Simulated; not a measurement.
**Ce (Fm-3m) at temperature and pressure**

Wanted: expansion, heat capacity and stiffness of Ce along isobars.

Method: DFT PBE, scalar-relativistic, plane waves, PAW.

This is a report of a sequence of runs, with most program output left out.

## (1) The structure

It takes space group Fm-3m (No. 225, cubic). The conventional cell has a = 5.161 Å, b = 5.161 Å, c = 5.161 Å, α = 90.00°, β = 90.00°, γ = 90.00°. Nearest to Ce lie 12 Ce at 3.65 Å.

As a file:

```cif
data_structure
_symmetry_space_group_name_H-M 'P 1'
_symmetry_Int_Tables_number 1
_cell_length_a 3.6495
_cell_length_b 3.6495
_cell_length_c 3.6495
_cell_angle_alpha 60.000
_cell_angle_beta 60.000
_cell_angle_gamma 60.000
_cell_volume 34.37
loop_
_atom_site_label
_atom_site_type_symbol
_atom_site_fract_x
_atom_site_fract_y
_atom_site_fract_z
_atom_site_occupancy
Ce1 Ce 0.00000 0.00000 0.00000 1
```

## (2) A first coarse run

Before spending time, one coarse run tells the gap and the pressure of the starting cell.

The input, input.yaml:

```yaml
crystal:
  lattice:
    - [0.0, 2.5806, 2.5806]
    - [2.5806, 0.0, 2.5806]
    - [2.5806, 2.5806, 0.0]
  atoms:
    - { symbol: Ce, position: [0.0, 0.0, 0.0] }
kpoints:
  mp_grid: { grid: [6, 6, 6] }
hamiltonian:
  xc: pbe
scf:
  occupations: { method: gaussian, width: 0.1 }
output:
  forces: true
  stress: true
  eigenvalues: true
```

The run is started by

```
$ dft run input.yaml --threads 4 --pin off --max-ram 8192MiB --backend cpu --events-out ev --progress --plain --runs-dir out
```

It took 0.27 s on 4 threads of Arm Neoverse V2, shared host; peak memory 0.28 GiB; 0.62 s of CPU time.

This run has no spin polarisation, although Ce can carry a moment.

This step gave:

```
pressure          : -6.418 GPa
volume per atom   : 34.37 Å³
gap on the k-mesh : 0 eV
```

The start is under -6.4 GPa at this level and looks like a metal on this mesh.

## (3) Relaxation

The vibrations must be taken about the equilibrium of this functional, not about the starting cell, so the structure is relaxed.

input.yaml, the sections that differ from step 2:

```yaml
kpoints:
  mp_grid: { grid: [14, 14, 14] }
output:
  forces: true
  stress: true
  eigenvalues: true
  write_density: true
  write_potential: true
  elf: true
  volumetric_format: npy
relax:
  adjacent_minimum: "off"
  f_tol: 0.005
  max_steps: 80
  cell: { stress_tol: 0.05 }
# crystal, hamiltonian, scf: as in step 2
```

It took 4 s on 4 threads; peak memory 0.37 GiB.

Step by step:

```csv
step,energy less that of the first step (eV),largest force component (eV/Å),pressure (GPa),volume (Å³)
1,0.0000,0.0000,-6.07,34.37
2,-0.1444,0.0000,-3.37,29.65
3,-0.1748,0.0000,1.81,25.32
4,-0.1807,0.0000,-0.29,26.68
5,-0.1809,0.0000,-0.02,26.49
6*,-0.1807,0.0000,-0.03,26.49
```

Relaxation steps marked * repeat the geometry before them on a plane-wave basis chosen anew for their cell, so energy and pressure can jump there.

```csv
"conventional cell, symmetrised",before,after,change
a (Å),5.161,4.732,-8.3 %
b (Å),5.161,4.732,-8.3 %
c (Å),5.161,4.732,-8.3 %
volume (Å³/atom),34.37,26.49,-22.9 %
```

The relaxed structure:

```
Ce
1.0
     0.00000    2.36594    2.36594
     2.36594    0.00000    2.36594
     2.36594    2.36594    0.00000
Ce
1
Direct
  0.00000 0.00000 0.00000
```

Numbers from this step:

```
pressure        : -0.02521 GPa
volume per atom : 26.49 Å³
```

ELF in the ac plane of the conventional cell at fractional y = 0.000, with atoms of Ce within 0.2 Å of it. It is the smooth field of the valence electrons, not physical close to the nuclei.

Ten even steps from '_' (0.10) to '@' (0.85), each cell a mean:
```
::%%@@++..--++**==..::%%@@++
@@@@##::..::----::....++@@@@
%%##--____........____..++%%
--::______::++++==..____..::
::..____--##@@@@@@++..__....
==--..::##@@%%##@@@@==..::==
**==::--%%@@::__##@@++..--**
**==..::%%@@++::%%@@++..--++
--::....++@@@@@@@@##::..::--
....____..++%%%%##--____....
++==..____..::--::______::++
@@@@++..__....::..____--##@@
##@@@@==..::====--..::##@@%%
__##@@++..--****==::--%%@@::
```
Columns run along a (4.7 Å), rows up along c (4.7 Å), edges of the conventional cell, whose origin can differ from the input's. Atoms in or near the plane, at fractional coordinates: Ce at (0.00, 0.00), Ce at (0.50, 0.50).

Valence density in the ac plane of the conventional cell at fractional y = 0.000, with atoms of Ce within 0.2 Å of it. It is the smooth field of the valence electrons, not physical close to the nuclei.

Ten even steps from '0' (-2.9 e/Å³) to '9' (2.3 e/Å³), each cell a mean:
```
49865555556796
99765555555689
77655555555667
66555666665556
55556789866555
55567998986555
55567940896555
55567964986555
55556899976555
55556677765555
66655566655566
98665555555678
89865555556799
08965555556794
```
Columns run along a (4.7 Å), rows up along c (4.7 Å), edges of the conventional cell, whose origin can differ from the input's. Atoms in or near the plane, at fractional coordinates: Ce at (0.00, 0.00), Ce at (0.50, 0.50).

Electrostatic potential energy in the ac plane of the conventional cell at fractional y = 0.000, with atoms of Ce within 0.2 Å of it. With pseudopotentials it is smooth inside the atoms' cores, unlike the true potential.

Values in eV, 14 rows by 14 columns, each cell a mean:
```
-50 -40 -19   3  14  18  19  19  18  16  10  -7 -30 -47
-33 -24  -8   9  15  17  18  18  17  16  13   1 -17 -30
-10  -4   7  13  15  15  14  14  15  15  14  10   1  -7
 10  11  14  14  13   9   3   2   6  11  14  14  13  10
 16  16  16  14   7  -8 -19 -21 -14   0  11  15  16  16
 19  18  16  11  -4 -24 -40 -44 -33 -14   6  15  17  18
 19  19  16  10 -10 -33 -50 -50 -44 -21   2  14  18  19
 19  18  16  10  -7 -30 -47 -50 -40 -19   3  14  18  19
 18  17  16  13   1 -17 -30 -33 -24  -8   9  15  17  18
 14  15  15  14  10   1  -7 -10  -4   7  13  15  15  14
  2   6  11  14  14  13  10  10  11  14  14  13   9   3
-21 -14   0  11  15  16  16  16  16  16  14   7  -8 -19
-44 -33 -14   6  15  17  18  19  18  16  11  -4 -24 -40
-50 -44 -21   2  14  18  19  19  19  16  10 -10 -33 -50
```
Columns run along a (4.7 Å; values clipped at the 3rd and 97th percentile), rows up along c (4.7 Å), edges of the conventional cell, whose origin can differ from the input's. Atoms in or near the plane, at fractional coordinates: Ce at (0.00, 0.00), Ce at (0.50, 0.50).

The relaxation ends with a pressure of -0.03 GPa.

## (4) A second relaxation

The relaxation is run once more from where the first one ended, as the script does after a large change of volume or of the gap, with mesh and occupations reviewed.

input.yaml, the sections that differ from step 3:

```yaml
crystal:
  lattice:
    - [0.0, 2.3659351618, 2.3659351618]
    - [2.3659351618, 0.0, 2.3659351618]
    - [2.3659351618, 2.3659351618, 0.0]
  atoms:
    - { symbol: Ce, position: [0.0, 0.0, 0.0] }
kpoints:
  mp_grid: { grid: [16, 16, 16] }
# hamiltonian, scf, output, relax: as in step 3
```

Wall time 1.8 s (4 threads); peak memory 0.37 GiB; 6.2 s of CPU time.

Little changed from the start: no atom moved by 0.005 Å and no cell edge by 0.1 %.

This step gave:

```yaml
pressure: -0.02058 GPa
```

Valence density in the ac plane of the conventional cell at fractional y = 0.000, with atoms of Ce within 0.2 Å of it. It is the smooth field of the valence electrons, not physical close to the nuclei.

Ten even steps from '_' (-2.9 e/Å³) to '@' (2.3 e/Å³), each cell a mean:
```
==@@%%**++++++++++++**##@@**
@@@@##**++++++++++++++**%%@@
####**++++++++++++++++****##
****++++++**********++++++**
++++++++**##%%@@%%****++++++
++++++**##@@@@%%@@%%**++++++
++++++**##@@==__%%@@**++++++
++++++**##@@**==@@%%**++++++
++++++++**%%@@@@@@##**++++++
++++++++****######**++++++++
******++++++******++++++****
@@%%****++++++++++++++**##%%
%%@@%%**++++++++++++**##@@@@
__%%@@**++++++++++++**##@@==
```
Columns run along a (4.7 Å), rows up along c (4.7 Å), edges of the conventional cell, whose origin can differ from the input's. Atoms in or near the plane, at fractional coordinates: Ce at (0.00, 0.00), Ce at (0.50, 0.50).

ELF in the ac plane of the conventional cell at fractional y = 0.000, with atoms of Ce within 0.2 Å of it. It is the smooth field of the valence electrons, not physical close to the nuclei.

Ten even steps from '_' (0.10) to '@' (0.85), each cell a mean:
```
::%%@@++..--++**==..::%%@@++
@@@@##::..::----::....++@@@@
%%##--____........____..++%%
--::______::++++==..____..::
::..____--##@@@@@@++..__....
==--..::##@@%%##@@@@==..::==
**==::--%%@@::__##@@++..--**
**==..::%%@@++::%%@@++..--++
--::....++@@@@@@@@##::..::--
....____..++%%%%##--____....
++==..____..::--::______::++
@@@@++..__....::..____--##@@
##@@@@==..::====--..::##@@%%
__##@@++..--****==::--%%@@::
```
Columns run along a (4.7 Å), rows up along c (4.7 Å), edges of the conventional cell, whose origin can differ from the input's. Atoms in or near the plane, at fractional coordinates: Ce at (0.00, 0.00), Ce at (0.50, 0.50).

Electrostatic potential energy in the ac plane of the conventional cell at fractional y = 0.000, with atoms of Ce within 0.2 Å of it. With pseudopotentials it is smooth inside the atoms' cores, unlike the true potential.

Values in eV, 14 rows by 14 columns, each cell a mean:
```
-50 -40 -19   3  14  18  19  19  18  16  10  -7 -30 -47
-33 -24  -8   9  15  17  18  18  17  16  13   1 -17 -30
-10  -4   7  13  15  15  14  14  15  15  14  10   1  -7
 10  11  14  14  13   9   3   2   6  11  14  14  13  10
 16  16  16  14   7  -8 -19 -21 -14   0  11  15  16  16
 19  18  16  11  -4 -24 -40 -44 -33 -14   6  15  17  18
 19  19  16  10 -10 -33 -50 -50 -44 -21   2  14  18  19
 19  18  16  10  -7 -30 -47 -50 -40 -19   3  14  18  19
 18  17  16  13   1 -17 -30 -33 -24  -8   9  15  17  18
 14  15  15  14  10   1  -7 -10  -4   7  13  15  15  14
  2   6  11  14  14  13  10  10  11  14  14  13   9   3
-21 -14   0  11  15  16  16  16  16  16  14   7  -8 -19
-44 -33 -14   6  15  17  18  19  18  16  11  -4 -24 -40
-50 -44 -21   2  14  18  19  19  19  16  10 -10 -33 -50
```
Columns run along a (4.7 Å; values clipped at the 3rd and 97th percentile), rows up along c (4.7 Å), edges of the conventional cell, whose origin can differ from the input's. Atoms in or near the plane, at fractional coordinates: Ce at (0.00, 0.00), Ce at (0.50, 0.50).

## (5) Relaxing to small residual forces and stress

The relaxation is repeated with tighter thresholds on force and stress, since phonons are sensitive to what is left; a change of mesh or smearing in the input moves the cell too.

input.yaml, the sections that differ from step 4:

```yaml
scf:
  occupations: { method: methfessel_paxton, width: 0.2 }
output:
  forces: true
  stress: true
  eigenvalues: true
relax:
  adjacent_minimum: "off"
  f_tol: 0.001
  max_steps: 60
  cell: { stress_tol: 0.01 }
# crystal, kpoints, hamiltonian: as in step 4
```

It took 3.2 s on 4 threads; peak memory 0.35 GiB.

Step by step:

```csv
step,energy less that of the first step (eV),largest force component (eV/Å),pressure (GPa),volume (Å³)
1,0.0000,0.0000,-0.12,26.49
2,0.0000,0.0000,-0.02,26.42
3,0.0000,0.0000,0.00,26.41
4*,0.0000,0.0000,0.00,26.41
```

Relaxation steps marked * repeat the geometry before them on a plane-wave basis chosen anew for their cell, so energy and pressure can jump there.

```csv
"conventional cell, symmetrised",before,after,change
a (Å),4.732,4.727,-0.1 %
b (Å),4.732,4.727,-0.1 %
c (Å),4.732,4.727,-0.1 %
volume (Å³/atom),26.49,26.41,-0.3 %
```

Final coordinates:

```xyz
1
Lattice="0.0000 2.3635 2.3635 2.3635 0.0000 2.3635 2.3635 2.3635 0.0000" Properties=species:S:1:pos:R:3 pbc="T T T"
Ce    0.0000    0.0000    0.0000
```

This step gave:

```yaml
pressure: 1.41e-4 GPa
volume_per_atom: 26.41 Å³
```

The residual pressure is 1.4e-4 GPa, small enough for phonons.

## (6) Relaxation under pressure, pressure 5 GPa

The study at pressure needs a start near its own equilibrium, so the cell is first relaxed to that pressure.

input.yaml, the sections that differ from step 5:

```yaml
crystal:
  lattice:
    - [0.0, 2.363483888, 2.363483888]
    - [2.363483888, 0.0, 2.363483888]
    - [2.363483888, 2.363483888, 0.0]
  atoms:
    - { symbol: Ce, position: [0.0, 0.0, 0.0] }
output:
  forces: true
  stress: true
  eigenvalues: true
  write_density: true
  write_potential: true
  elf: true
  volumetric_format: npy
relax:
  adjacent_minimum: "off"
  f_tol: 0.001
  max_steps: 60
  cell: { stress_tol: 0.05, p_target: 5.0 }
# kpoints, hamiltonian, scf: as in step 5
```

The job ended after 4.4 s (4 threads; peak memory 0.36 GiB).

The steps of the relaxation:

```csv
step,energy less that of the first step (eV),largest force component (eV/Å),pressure (GPa),volume (Å³)
1,0.0000,0.0000,0.00,26.41
2,0.0439,0.0000,5.60,23.64
3,0.0351,0.0000,4.91,23.90
4,0.0361,0.0000,5.00,23.87
5*,0.0363,0.0000,5.00,23.87
```

Relaxation steps marked * repeat the geometry before them on a plane-wave basis chosen anew for their cell, so energy and pressure can jump there.

```csv
"conventional cell, symmetrised",before,after,change
a (Å),4.727,4.571,-3.3 %
b (Å),4.727,4.571,-3.3 %
c (Å),4.727,4.571,-3.3 %
volume (Å³/atom),26.41,23.87,-9.6 %
```

The relaxed structure:

```xyz
1
Lattice="0.0000 2.2853 2.2853 2.2853 0.0000 2.2853 2.2853 2.2853 0.0000" Properties=species:S:1:pos:R:3 pbc="T T T"
Ce    0.0000    0.0000    0.0000
```

Numbers from this step:

```yaml
pressure: 5.005 GPa
volume_per_atom: 23.87 Å³
```

ELF in the ac plane of the conventional cell at fractional y = 0.000, with atoms of Ce within 0.2 Å of it. It is the smooth field of the valence electrons, not physical close to the nuclei.

Ten even steps from '_' (0.09) to '@' (0.85), each cell a mean:
```
::%%@@**::--++++==::--%%@@==
@@@@%%--..::----::..::**@@@@
%%##==..__..::::..____::**%%
--::..__..--****++::____::--
::......==%%@@@@@@**::__..::
==--..::##@@%%**@@@@++..::==
**==::--%%@@::__**@@**::--++
++==::--%%@@==::%%@@**::--++
--::..::**@@@@@@@@%%--..::--
::..____::**%%%%##==..__..::
**++::____::----::..__..--**
@@@@**::__..::::......==%%@@
**@@@@++..::====--..::##@@%%
__**@@**::--++**==::--%%@@::
```
Columns run along a (4.6 Å), rows up along c (4.6 Å), edges of the conventional cell, whose origin can differ from the input's. Atoms in or near the plane, at fractional coordinates: Ce at (0.00, 0.00), Ce at (0.50, 0.50).

Electrostatic potential energy in the ac plane of the conventional cell at fractional y = 0.000, with atoms of Ce within 0.2 Å of it. With pseudopotentials it is smooth inside the atoms' cores, unlike the true potential.

Ten even steps from '0' (-49 eV) to '9' (20 eV), each cell a mean:
```
01479999998520
23589999999742
56799999999875
88999877789998
99997543468999
99986310247999
99985200037999
99985200147999
99997422358999
99998755679999
77899988899987
34689999999754
02479999998631
00379999998520
```
Columns run along a (4.6 Å; values clipped at the 3rd and 97th percentile), rows up along c (4.6 Å), edges of the conventional cell, whose origin can differ from the input's. Atoms in or near the plane, at fractional coordinates: Ce at (0.00, 0.00), Ce at (0.50, 0.50).

Valence density in the ac plane of the conventional cell at fractional y = 0.000, with atoms of Ce within 0.2 Å of it. It is the smooth field of the valence electrons, not physical close to the nuclei.

Values in e/Å³, 14 rows by 14 columns, each cell a mean:
```
-0.9  1.9  1.9  0.7  0.2  0.2  0.1  0.1  0.1  0.2  0.4  1.2  2.3  0.4
 2.3  2.1  1.2  0.4  0.2  0.2  0.2  0.2  0.2  0.2  0.3  0.7  1.7  2.3
 1.3  0.9  0.5  0.2  0.2  0.2  0.2  0.2  0.2  0.2  0.2  0.3  0.7  1.2
 0.4  0.3  0.2  0.2  0.2  0.4  0.7  0.7  0.5  0.3  0.2  0.2  0.3  0.4
 0.2  0.2  0.2  0.2  0.5  1.2  1.9  2.0  1.6  0.8  0.3  0.2  0.2  0.2
 0.1  0.1  0.2  0.3  0.9  2.1  1.9  1.3  2.3  1.6  0.5  0.2  0.2  0.1
 0.1  0.1  0.2  0.4  1.3  2.3 -0.9 -3.0  1.3  2.0  0.7  0.2  0.2  0.1
 0.1  0.1  0.2  0.4  1.2  2.3  0.4 -0.9  1.9  1.9  0.7  0.2  0.2  0.1
 0.2  0.2  0.2  0.3  0.7  1.7  2.3  2.3  2.1  1.2  0.4  0.2  0.2  0.2
 0.2  0.2  0.2  0.2  0.3  0.7  1.2  1.3  0.9  0.5  0.2  0.2  0.2  0.2
 0.7  0.5  0.3  0.2  0.2  0.3  0.4  0.4  0.3  0.2  0.2  0.2  0.4  0.7
 2.0  1.6  0.8  0.3  0.2  0.2  0.2  0.2  0.2  0.2  0.2  0.5  1.2  1.9
 1.3  2.3  1.6  0.5  0.2  0.2  0.1  0.1  0.1  0.2  0.3  0.9  2.1  1.9
-3.0  1.3  2.0  0.7  0.2  0.2  0.1  0.1  0.1  0.2  0.4  1.3  2.3 -0.9
```
Columns run along a (4.6 Å), rows up along c (4.6 Å), edges of the conventional cell, whose origin can differ from the input's. Atoms in or near the plane, at fractional coordinates: Ce at (0.00, 0.00), Ce at (0.50, 0.50).

(Part 1 of 2 ends here.)

[Logs are printed without paths, hosts, clocks, repeated set-up lines and the standing remarks that a program may print on its own settings, such as how far it seeks lower states.]

[Hosts, paths, dates, database ids (printed as entryN), source tags and the programs' standing remarks are cut or masked in the printed files.]

[A step with changed settings may run another functional than the one named; its input shows which.]

[Pressures of single members of a volume series are the stress at the run's cutoff; with an incomplete basis they can lie off −dE/dV of the same runs, and they are not shown converged.]
